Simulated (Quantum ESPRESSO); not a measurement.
**GaN under biaxial strain, [001] free**

How do the gap, the valleys and the masses of GaN change in a film strained to its substrate, grown along [001]? The cell was relaxed beforehand at this level; its volume lies 4.0 % over that of the starting entry.

Method: DFT PBE, scalar-relativistic, plane waves, PseudoDojo norm-conserving pseudopotentials, table sr-pbe-0.4.1-standard, in Quantum ESPRESSO 7.5.

The database entry behind the starting cell differs from later determinations by our own check (about 0.3 % short, ideal inner coordinate), so it need not match the best structure at ambient conditions.

## 1. The structure

It takes space group P6_3mc (No. 186, hexagonal). Conventional cell: a = 3.219 Å, b = 3.219 Å, c = 5.244 Å, α = 90.00°, β = 90.00°, γ = 120.00°. Ga has 4 N at 1.97 to 1.98 Å nearest. Nearest to N lie 4 Ga at 1.97 to 1.98 Å. Farther neighbours and most contacts between anions are not listed.

## 2. Ground state

The ground state of the cell from which the strained cells are made.

scf.in reads:

```
&control
   calculation = 'scf'
   prefix = 'x'
   outdir = './tmp'
   pseudo_dir = './pseudo'
   tprnfor = .true.
   tstress = .true.
/
&system
   ibrav = 0
   nat = 4
   ntyp = 2
   ecutwfc = 84.0
   occupations = 'fixed'
   nbnd = 20
/
&electrons
   conv_thr = 1.0d-12
   mixing_beta = 0.7
   electron_maxstep = 100
/
ATOMIC_SPECIES
 Ga     69.7230  Ga.upf
 N      14.0070  N.upf
CELL_PARAMETERS angstrom
     3.219190590    0.000000000    0.000000000
    -1.609595295    2.787900830    0.000000000
     0.000000000    0.000000000    5.243822957
ATOMIC_POSITIONS crystal
 Ga     0.333333333   0.666666667  -0.000867143
 Ga     0.666666667   0.333333333   0.499132857
 N      0.333333333   0.666666667   0.375867143
 N      0.666666667   0.333333333   0.875867143
K_POINTS automatic
 9 9 4 0 0 0
```

On the command line:

```bash
$ OMP_NUM_THREADS=1 mpirun -n 4 pw.x -nk 4 -in scf.in > scf.out
```

The program printed:

```text
Program PWSCF v.7.5

     This program is part of the open-source Quantum ESPRESSO suite
     for quantum simulation of materials; please cite
         "P. Giannozzi et al., J. Phys.:Condens. Matter 21 395502 (2009);
         "P. Giannozzi et al., J. Phys.:Condens. Matter 29 465901 (2017);
         "P. Giannozzi et al., J. Chem. Phys. 152 154105 (2020);
     in publications or presentations arising from this work. More details at

     Message from routine setup:
[...]
Total force =     0.000008     Total SCF correction =     0.000000

     Computing stress (Cartesian axis) and pressure

          total   stress  (Ry/bohr**3)                   (kbar)     P=        0.22
   0.00000144   0.00000000  -0.00000000            0.21        0.00       -0.00
   0.00000000   0.00000144  -0.00000000            0.00        0.21       -0.00
  -0.00000000  -0.00000000   0.00000162           -0.00       -0.00        0.24

     Writing all to output data dir ./tmp/x.save/ :
     XML data file, charge density, pseudopotentials, collected wavefunctions

   JOB DONE.
[key lines of the parts left out:]
!    total energy              =    -347.52272180 Ry
convergence has been achieved in  20 iterations
```

It took 23 s on 4 MPI ranks of Arm Neoverse V1, shared host; peak memory 0.08 GiB; 93 s of CPU time.

A gap read on the k-mesh alone can miss the band edges.

Numbers from this step:

```
free energy                  : -4728.2875 eV
energy per atom              : -1182.0719 eV
volume per atom              : 11.77 Å³
pressure                     : 0.02200 GPa
gap on the ground-state mesh : 1.743 eV
```

At this level the gap is 1.74 eV on the k-mesh of the self-consistent run, which can miss the band edges.

## 3. Cell, strain +0 %

The unstrained member of the series.

relax.in reads:

```
&control
   calculation = 'relax'
   prefix = 'x'
   outdir = './tmp'
   pseudo_dir = './pseudo'
   tprnfor = .true.
   tstress = .true.
   forc_conv_thr = 1.5d-04
   etot_conv_thr = 1.0d-06
   nstep = 40
/
&system
   ibrav = 0
   nat = 4
   ntyp = 2
   ecutwfc = 84.0
   occupations = 'smearing'
   smearing = 'gaussian'
   degauss = 0.001
/
&electrons
   conv_thr = 1.0d-10
   mixing_beta = 0.7
   electron_maxstep = 100
/
&ions
/
ATOMIC_SPECIES
 Ga     69.7230  Ga.upf
 N      14.0070  N.upf
CELL_PARAMETERS angstrom
     3.219190590    0.000000000    0.000000000
    -1.609595295    2.787900830    0.000000000
     0.000000000    0.000000000    5.244149065
ATOMIC_POSITIONS crystal
 Ga     0.333333333   0.666666667  -0.000867143
 Ga     0.666666667   0.333333333   0.499132857
 N      0.333333333   0.666666667   0.375867143
 N      0.666666667   0.333333333   0.875867143
K_POINTS automatic
 9 9 4 0 0 0
```

On the command line:

```bash
$ OMP_NUM_THREADS=1 mpirun -n 4 pw.x -nk 4 -in relax.in > relax.out
```

The program printed:

```text
[banner, memory and clock lines left out]
Program PWSCF v.7.5

     Message from routine setup:
     using ibrav=0 with symmetry is DISCOURAGED, use correct ibrav instead

     G-vector sticks info

     bravais-lattice index     =            0
     lattice parameter (alat)  =       6.0834  a.u.
     unit-cell volume          =     317.6111 (a.u.)^3
     number of atoms/cell      =            4
     number of atomic types    =            2
[...]
End of BFGS Geometry Optimization

     Final energy             =    -347.5227218381 Ry
Begin final coordinates

ATOMIC_POSITIONS (crystal)
Ga               0.3333333330        0.6666666670       -0.0008671430
Ga               0.6666666670        0.3333333330        0.4991328570
N                0.3333333330        0.6666666670        0.3758671430
N                0.6666666670        0.3333333330        0.8758671430
End final coordinates

     XML data file, charge density, pseudopotentials, collected wavefunctions
[key lines of the parts left out:]
!    total energy              =    -347.52272184 Ry
the Fermi energy is    10.4167 ev
convergence has been achieved in  14 iterations
```

It took 18 s on 4 MPI ranks; peak memory 0.09 GiB; 73 s of CPU time.

No atom moved by 0.005 Å in the relaxation.

The pressure is 0.01 GPa.

## 4. Band edges, strain +0 %

Central differences along 13 directions give the curvature at each extremum. Two step lengths are used, which the caption names.

bands.in reads:

```
&control
  verbosity = 'high'
   calculation = 'bands'
   prefix = 'x'
   outdir = './tmp'
   pseudo_dir = './pseudo'
/
&system
  nbnd = 28
   ibrav = 0
   nat = 4
   ntyp = 2
   ecutwfc = 84.0
   occupations = 'smearing'
   smearing = 'gaussian'
   degauss = 0.001
/
&electrons
  diago_full_acc = .true.
  diago_thr_init = 1.0d-9
   conv_thr = 1.0d-10
   mixing_beta = 0.7
   electron_maxstep = 100
/
ATOMIC_SPECIES
 Ga     69.7230  Ga.upf
 N      14.0070  N.upf
CELL_PARAMETERS angstrom
     3.219190590    0.000000000    0.000000000
    -1.609595295    2.787900830    0.000000000
     0.000000000    0.000000000    5.244149065
ATOMIC_POSITIONS crystal
 Ga     0.333333333   0.666666667  -0.000867143
 Ga     0.666666667   0.333333333   0.499132857
 N      0.333333333   0.666666667   0.375867143
 N      0.666666667   0.333333333   0.875867143
K_POINTS crystal
 106
   0.000000000  0.000000000  0.000000000 1
   0.004098801 -0.002049400  0.000000000 1
   0.000000000  0.003549666  0.000000000 1
   0.000000000  0.000000000  0.006677058 1
   0.002898290  0.001060848  0.000000000 1
   0.002898290 -0.003959138  0.000000000 1
   0.002898290 -0.001449145  0.004721393 1
   0.002898290 -0.001449145 -0.004721393 1
      [... 98 more points cut here ...]
```

On the command line:

```bash
$ OMP_NUM_THREADS=1 mpirun -n 4 pw.x -nk 4 -in bands.in > bands.out
```

The program printed:

```text
[banner, memory and clock lines left out]
Program PWSCF v.7.5

     Atomic positions and unit cell read from directory:
     ./tmp/x.save/

     Message from routine setup:
     using ibrav=0 with symmetry is DISCOURAGED, use correct ibrav instead

     G-vector sticks info

     bravais-lattice index     =            0
     lattice parameter (alat)  =       6.0834  a.u.
     unit-cell volume          =     317.6111 (a.u.)^3
     number of atoms/cell      =            4
     number of atomic types    =            2
     number of electrons       =        36.00
[...]
21.6860  21.6871  24.6279  25.6775

          k = 0.0000 0.0041 0.0000 (  4067 PWs)   bands (ev):

[...]
21.6860  21.6871  24.6279  25.6775

          k = 0.0000 0.0000 0.0041 (  4067 PWs)   bands (ev):

[...]
21.6864  21.6864  24.6296  25.6791

     [... levels at further points cut ...]
          k = 0.0089-0.0089-0.0089 (  4073 PWs)   bands (ev):

[...]
-3.1403  -3.0507  -3.0505  -1.7516   3.3302   9.1664   9.1733  10.1189
    10.1549  10.1652  11.9315  14.2689  19.1904  19.9239  19.9380  20.7299
    21.6774  21.6875  24.6195  25.6717

     XML data file, pseudopotentials, collected wavefunctions
```

Elapsed: 26 s, on 4 MPI ranks; peak memory 0.09 GiB.

Principal masses from central differences at 0.008 and 0.03 1/Å; none where several bands meet, where no mass tensor could be fitted or where the gap at the point is too small for a parabola; 0.04 and 0.08 1/Å away from Γ, extrapolated to zero step, since the plane-wave count jumps with k. Band extrema:

| band | point | k1 | k2 | k3 | valleys in the zone | degeneracy | E - E_VBM (eV) | direct gap there (eV) | m1 (m_e) | m2 (m_e) | m3 (m_e) | DOS mass of one valley (m_e) | conductivity mass (m_e) | non-parabolicity (1/eV) |
| --- | --- | --- | --- | --- | --- | --- | --- | --- | --- | --- | --- | --- | --- | --- |
| conduction | Γ | 0 | 0 | 0 | 1 | 1 | 1.743 | 1.743 | 0.146 | 0.162 | 0.162 | 0.157 | 0.156 | - |
| valence | Γ | 0 | 0 | 0 | 1 | 2 | 0 | 1.743 | - | - | - | - | - | - |

The gap is 1.743 eV.

## 5. Cell, strain -0.5 %

The strain in the plane is imposed. The free axis is adjusted in a few runs until its stress vanishes, with the ions relaxed where symmetry leaves them free; the last run is shown.

The cell differs from the one that the last finished run ended in (a 3.219 → 3.203 Å, b 3.219 → 3.203 Å, c 5.244 → 5.256 Å).

Changes to relax.in since step 3:

```diff
@@ -31,5 +31,5 @@
 CELL_PARAMETERS angstrom
-     3.219190590    0.000000000    0.000000000
-    -1.609595295    2.787900830    0.000000000
-     0.000000000    0.000000000    5.244149065
+     3.203094637    0.000000000    0.000000000
+    -1.601547319    2.773961326    0.000000000
+     0.000000000    0.000000000    5.256185295
 ATOMIC_POSITIONS crystal
```

On the command line:

```bash
$ OMP_NUM_THREADS=1 mpirun -n 4 pw.x -nk 4 -in relax.in > relax.out
```

The program printed:

```text
[banner, memory and clock lines left out]
Program PWSCF v.7.5

     Message from routine setup:
     using ibrav=0 with symmetry is DISCOURAGED, use correct ibrav instead

     G-vector sticks info

     bravais-lattice index     =            0
     lattice parameter (alat)  =       6.0530  a.u.
     unit-cell volume          =     315.1646 (a.u.)^3
     number of atoms/cell      =            4
     number of atomic types    =            2
[...]
(criteria: energy <  1.0E-06 Ry, force <  1.5E-04 Ry/Bohr)

     End of BFGS Geometry Optimization

     Final energy             =    -347.5224978580 Ry

     File ./tmp/x.bfgs deleted, as requested
Begin final coordinates

ATOMIC_POSITIONS (crystal)
[...]
N                0.3333333330        0.6666666670        0.3752798840
N                0.6666666670        0.3333333330        0.8752798840
End final coordinates

     XML data file, charge density, pseudopotentials, collected wavefunctions
[key lines of the parts left out:]
!    total energy              =    -347.52249786 Ry
the Fermi energy is    10.5821 ev
convergence has been achieved in   5 iterations
```

It took 43 s on 4 MPI ranks; peak memory 0.18 GiB; 2.9 min of CPU time.

No atom moved by 0.005 Å in the relaxation.

With a free strain of +0.24 %, built into this cell, the stress on the free axis is gone.

## 6. Band edges, strain -0.5 %

bands.in reads:

```
&control
  verbosity = 'high'
   calculation = 'bands'
   prefix = 'x'
   outdir = './tmp'
   pseudo_dir = './pseudo'
/
&system
  nbnd = 28
   ibrav = 0
   nat = 4
   ntyp = 2
   ecutwfc = 84.0
   occupations = 'smearing'
   smearing = 'gaussian'
   degauss = 0.001
/
&electrons
  diago_full_acc = .true.
  diago_thr_init = 1.0d-9
   conv_thr = 1.0d-10
   mixing_beta = 0.7
   electron_maxstep = 100
/
ATOMIC_SPECIES
 Ga     69.7230  Ga.upf
 N      14.0070  N.upf
CELL_PARAMETERS angstrom
     3.203094637    0.000000000    0.000000000
    -1.601547319    2.773961326    0.000000000
     0.000000000    0.000000000    5.256185295
ATOMIC_POSITIONS crystal
 Ga     0.333333333   0.666666667  -0.000279884
 Ga     0.666666667   0.333333333   0.499720116
 N      0.333333333   0.666666667   0.375279884
 N      0.666666667   0.333333333   0.875279884
K_POINTS crystal
 106
   0.000000000  0.000000000  0.000000000 1
   0.004078307 -0.002039153  0.000000000 1
   0.000000000  0.003531917  0.000000000 1
   0.000000000  0.000000000  0.006692383 1
   0.002883798  0.001055543  0.000000000 1
   0.002883798 -0.003939342  0.000000000 1
   0.002883798 -0.001441899  0.004732229 1
   0.002883798 -0.001441899 -0.004732229 1
      [... 98 more points cut here ...]
```

On the command line:

```bash
$ OMP_NUM_THREADS=1 mpirun -n 4 pw.x -nk 4 -in bands.in > bands.out
```

The program printed:

```text
[banner, memory and clock lines left out]
Program PWSCF v.7.5

     Atomic positions and unit cell read from directory:
     ./tmp/x.save/

     Message from routine setup:
     using ibrav=0 with symmetry is DISCOURAGED, use correct ibrav instead

     G-vector sticks info

     bravais-lattice index     =            0
     lattice parameter (alat)  =       6.0530  a.u.
     unit-cell volume          =     315.1646 (a.u.)^3
     number of atoms/cell      =            4
     number of atomic types    =            2
     number of electrons       =        36.00
[...]
21.9087  21.9098  24.8588  25.8882

          k = 0.0000 0.0041 0.0000 (  4043 PWs)   bands (ev):

[...]
21.9087  21.9098  24.8588  25.8882

          k = 0.0000 0.0000 0.0041 (  4043 PWs)   bands (ev):

[...]
21.9091  21.9091  24.8608  25.8898

     [... levels at further points cut ...]
          k = 0.0088-0.0088-0.0088 (  4049 PWs)   bands (ev):

[...]
-3.0182  -2.9288  -2.9286  -1.6609   3.3738   9.3119   9.3188  10.2125
    10.2883  10.3003  12.0920  14.5178  19.3002  20.1536  20.1678  20.7890
    21.8999  21.9101  24.8486  25.8824

     XML data file, pseudopotentials, collected wavefunctions
```

Wall time 26 s (4 MPI ranks); peak memory 0.18 GiB.

Principal masses from central differences at 0.008 and 0.03 1/Å; none where several bands meet, where no mass tensor could be fitted or where the gap at the point is too small for a parabola; 0.04 and 0.08 1/Å away from Γ, extrapolated to zero step, since the plane-wave count jumps with k. Band extrema:

| band | point | k1 | k2 | k3 | valleys in the zone | degeneracy | E - E_VBM (eV) | direct gap there (eV) | m1 (m_e) | m2 (m_e) | m3 (m_e) | DOS mass of one valley (m_e) | conductivity mass (m_e) | non-parabolicity (1/eV) |
| --- | --- | --- | --- | --- | --- | --- | --- | --- | --- | --- | --- | --- | --- | --- |
| conduction | Γ | 0 | 0 | 0 | 1 | 1 | 1.769 | 1.769 | 0.148 | 0.166 | 0.166 | 0.16 | 0.159 | - |
| valence | Γ | 0 | 0 | 0 | 1 | 2 | 0 | 1.769 | - | - | - | - | - | - |

The gap is 1.769 eV, +26 meV against the first member of the series.

## 7. Cell, strain +0.5 %

The cell differs from the one that the last finished run ended in (a 3.203 → 3.235 Å, b 3.203 → 3.235 Å, c 5.256 → 5.232 Å).

Changes to relax.in since step 5:

```diff
@@ -31,5 +31,5 @@
 CELL_PARAMETERS angstrom
-     3.203094637    0.000000000    0.000000000
-    -1.601547319    2.773961326    0.000000000
-     0.000000000    0.000000000    5.256185295
+     3.235286543    0.000000000    0.000000000
+    -1.617643272    2.801840335    0.000000000
+     0.000000000    0.000000000    5.232223712
 ATOMIC_POSITIONS crystal
```

On the command line:

```bash
$ OMP_NUM_THREADS=1 mpirun -n 4 pw.x -nk 4 -in relax.in > relax.out
```

The program printed:

```text
[banner, memory and clock lines left out]
Program PWSCF v.7.5

     Message from routine setup:
     using ibrav=0 with symmetry is DISCOURAGED, use correct ibrav instead

     G-vector sticks info

     bravais-lattice index     =            0
     lattice parameter (alat)  =       6.1138  a.u.
     unit-cell volume          =     320.0656 (a.u.)^3
     number of atoms/cell      =            4
     number of atomic types    =            2
[...]
(criteria: energy <  1.0E-06 Ry, force <  1.5E-04 Ry/Bohr)

     End of BFGS Geometry Optimization

     Final energy             =    -347.5225140873 Ry

     File ./tmp/x.bfgs deleted, as requested
Begin final coordinates

ATOMIC_POSITIONS (crystal)
[...]
N                0.3333333330        0.6666666670        0.3764238480
N                0.6666666670        0.3333333330        0.8764238480
End final coordinates

     XML data file, charge density, pseudopotentials, collected wavefunctions
[key lines of the parts left out:]
!    total energy              =    -347.52251409 Ry
the Fermi energy is    10.2540 ev
convergence has been achieved in   5 iterations
```

Elapsed: 43 s, on 4 MPI ranks; peak memory 0.18 GiB; 2.8 min of CPU time.

No atom moved by 0.005 Å in the relaxation.

With a free strain of -0.22 %, built into this cell, the stress on the free axis is gone.

## 8. Band edges, strain +0.5 %

bands.in reads:

```
&control
  verbosity = 'high'
   calculation = 'bands'
   prefix = 'x'
   outdir = './tmp'
   pseudo_dir = './pseudo'
/
&system
  nbnd = 28
   ibrav = 0
   nat = 4
   ntyp = 2
   ecutwfc = 84.0
   occupations = 'smearing'
   smearing = 'gaussian'
   degauss = 0.001
/
&electrons
  diago_full_acc = .true.
  diago_thr_init = 1.0d-9
   conv_thr = 1.0d-10
   mixing_beta = 0.7
   electron_maxstep = 100
/
ATOMIC_SPECIES
 Ga     69.7230  Ga.upf
 N      14.0070  N.upf
CELL_PARAMETERS angstrom
     3.235286543    0.000000000    0.000000000
    -1.617643272    2.801840335    0.000000000
     0.000000000    0.000000000    5.232223712
ATOMIC_POSITIONS crystal
 Ga     0.333333333   0.666666667  -0.001423848
 Ga     0.666666667   0.333333333   0.498576152
 N      0.333333333   0.666666667   0.376423848
 N      0.666666667   0.333333333   0.876423848
K_POINTS crystal
 106
   0.000000000  0.000000000  0.000000000 1
   0.004119295 -0.002059647  0.000000000 1
   0.000000000  0.003567414  0.000000000 1
   0.000000000  0.000000000  0.006661874 1
   0.002912781  0.001066152  0.000000000 1
   0.002912781 -0.003978933  0.000000000 1
   0.002912781 -0.001456391  0.004710656 1
   0.002912781 -0.001456391 -0.004710656 1
      [... 98 more points cut here ...]
```

On the command line:

```bash
$ OMP_NUM_THREADS=1 mpirun -n 4 pw.x -nk 4 -in bands.in > bands.out
```

The program printed:

```text
[banner, memory and clock lines left out]
Program PWSCF v.7.5

     Atomic positions and unit cell read from directory:
     ./tmp/x.save/

     Message from routine setup:
     using ibrav=0 with symmetry is DISCOURAGED, use correct ibrav instead

     G-vector sticks info

     bravais-lattice index     =            0
     lattice parameter (alat)  =       6.1138  a.u.
     unit-cell volume          =     320.0656 (a.u.)^3
     number of atoms/cell      =            4
     number of atomic types    =            2
     number of electrons       =        36.00
[...]
21.4672  21.4682  24.3986  25.4691

          k = 0.0000 0.0041 0.0000 (  4143 PWs)   bands (ev):

[...]
21.4672  21.4682  24.3986  25.4691

          k = 0.0000 0.0000 0.0041 (  4151 PWs)   bands (ev):

[...]
21.4675  21.4675  24.4001  25.4707

     [... levels at further points cut ...]
          k = 0.0089-0.0089-0.0089 (  4144 PWs)   bands (ev):

[...]
-3.2615  -3.1719  -3.1717  -1.8413   3.2859   9.0233   9.0303  10.0122
    10.0329  10.0367  11.7702  14.0239  19.0813  19.6979  19.7120  20.6744
    21.4587  21.4687  24.3920  25.4634

     XML data file, pseudopotentials, collected wavefunctions
```

It took 25 s on 4 MPI ranks; peak memory 0.18 GiB.

Principal masses from central differences at 0.008 and 0.03 1/Å; none where several bands meet, where no mass tensor could be fitted or where the gap at the point is too small for a parabola; 0.04 and 0.08 1/Å away from Γ, extrapolated to zero step, since the plane-wave count jumps with k. Band extrema:

| band | point | k1 | k2 | k3 | valleys in the zone | degeneracy | E - E_VBM (eV) | direct gap there (eV) | m1 (m_e) | m2 (m_e) | m3 (m_e) | DOS mass of one valley (m_e) | conductivity mass (m_e) | non-parabolicity (1/eV) |
| --- | --- | --- | --- | --- | --- | --- | --- | --- | --- | --- | --- | --- | --- | --- |
| conduction | Γ | 0 | 0 | 0 | 1 | 1 | 1.708 | 1.708 | 0.144 | 0.158 | 0.158 | 0.153 | 0.153 | - |
| valence | Γ | 0 | 0 | 0 | 1 | 1 | 0 | 1.708 | - | - | - | - | - | - |

The gap is 1.708 eV, -35 meV against the first member of the series. An edge has no usable curvature at the listed point, so the true extremum may lie a little off it.

[end of part 1 of 3]

[Launcher and loader lines and one remark on files are left out of these logs.]

[Logs are printed without paths, hosts, clocks, repeated set-up lines and the standing remarks that a program may print on its own settings, such as how far it seeks lower states.]

[Hosts, paths, dates, database ids (printed as entryN), source tags and the programs' standing remarks are cut or masked in the printed files.]
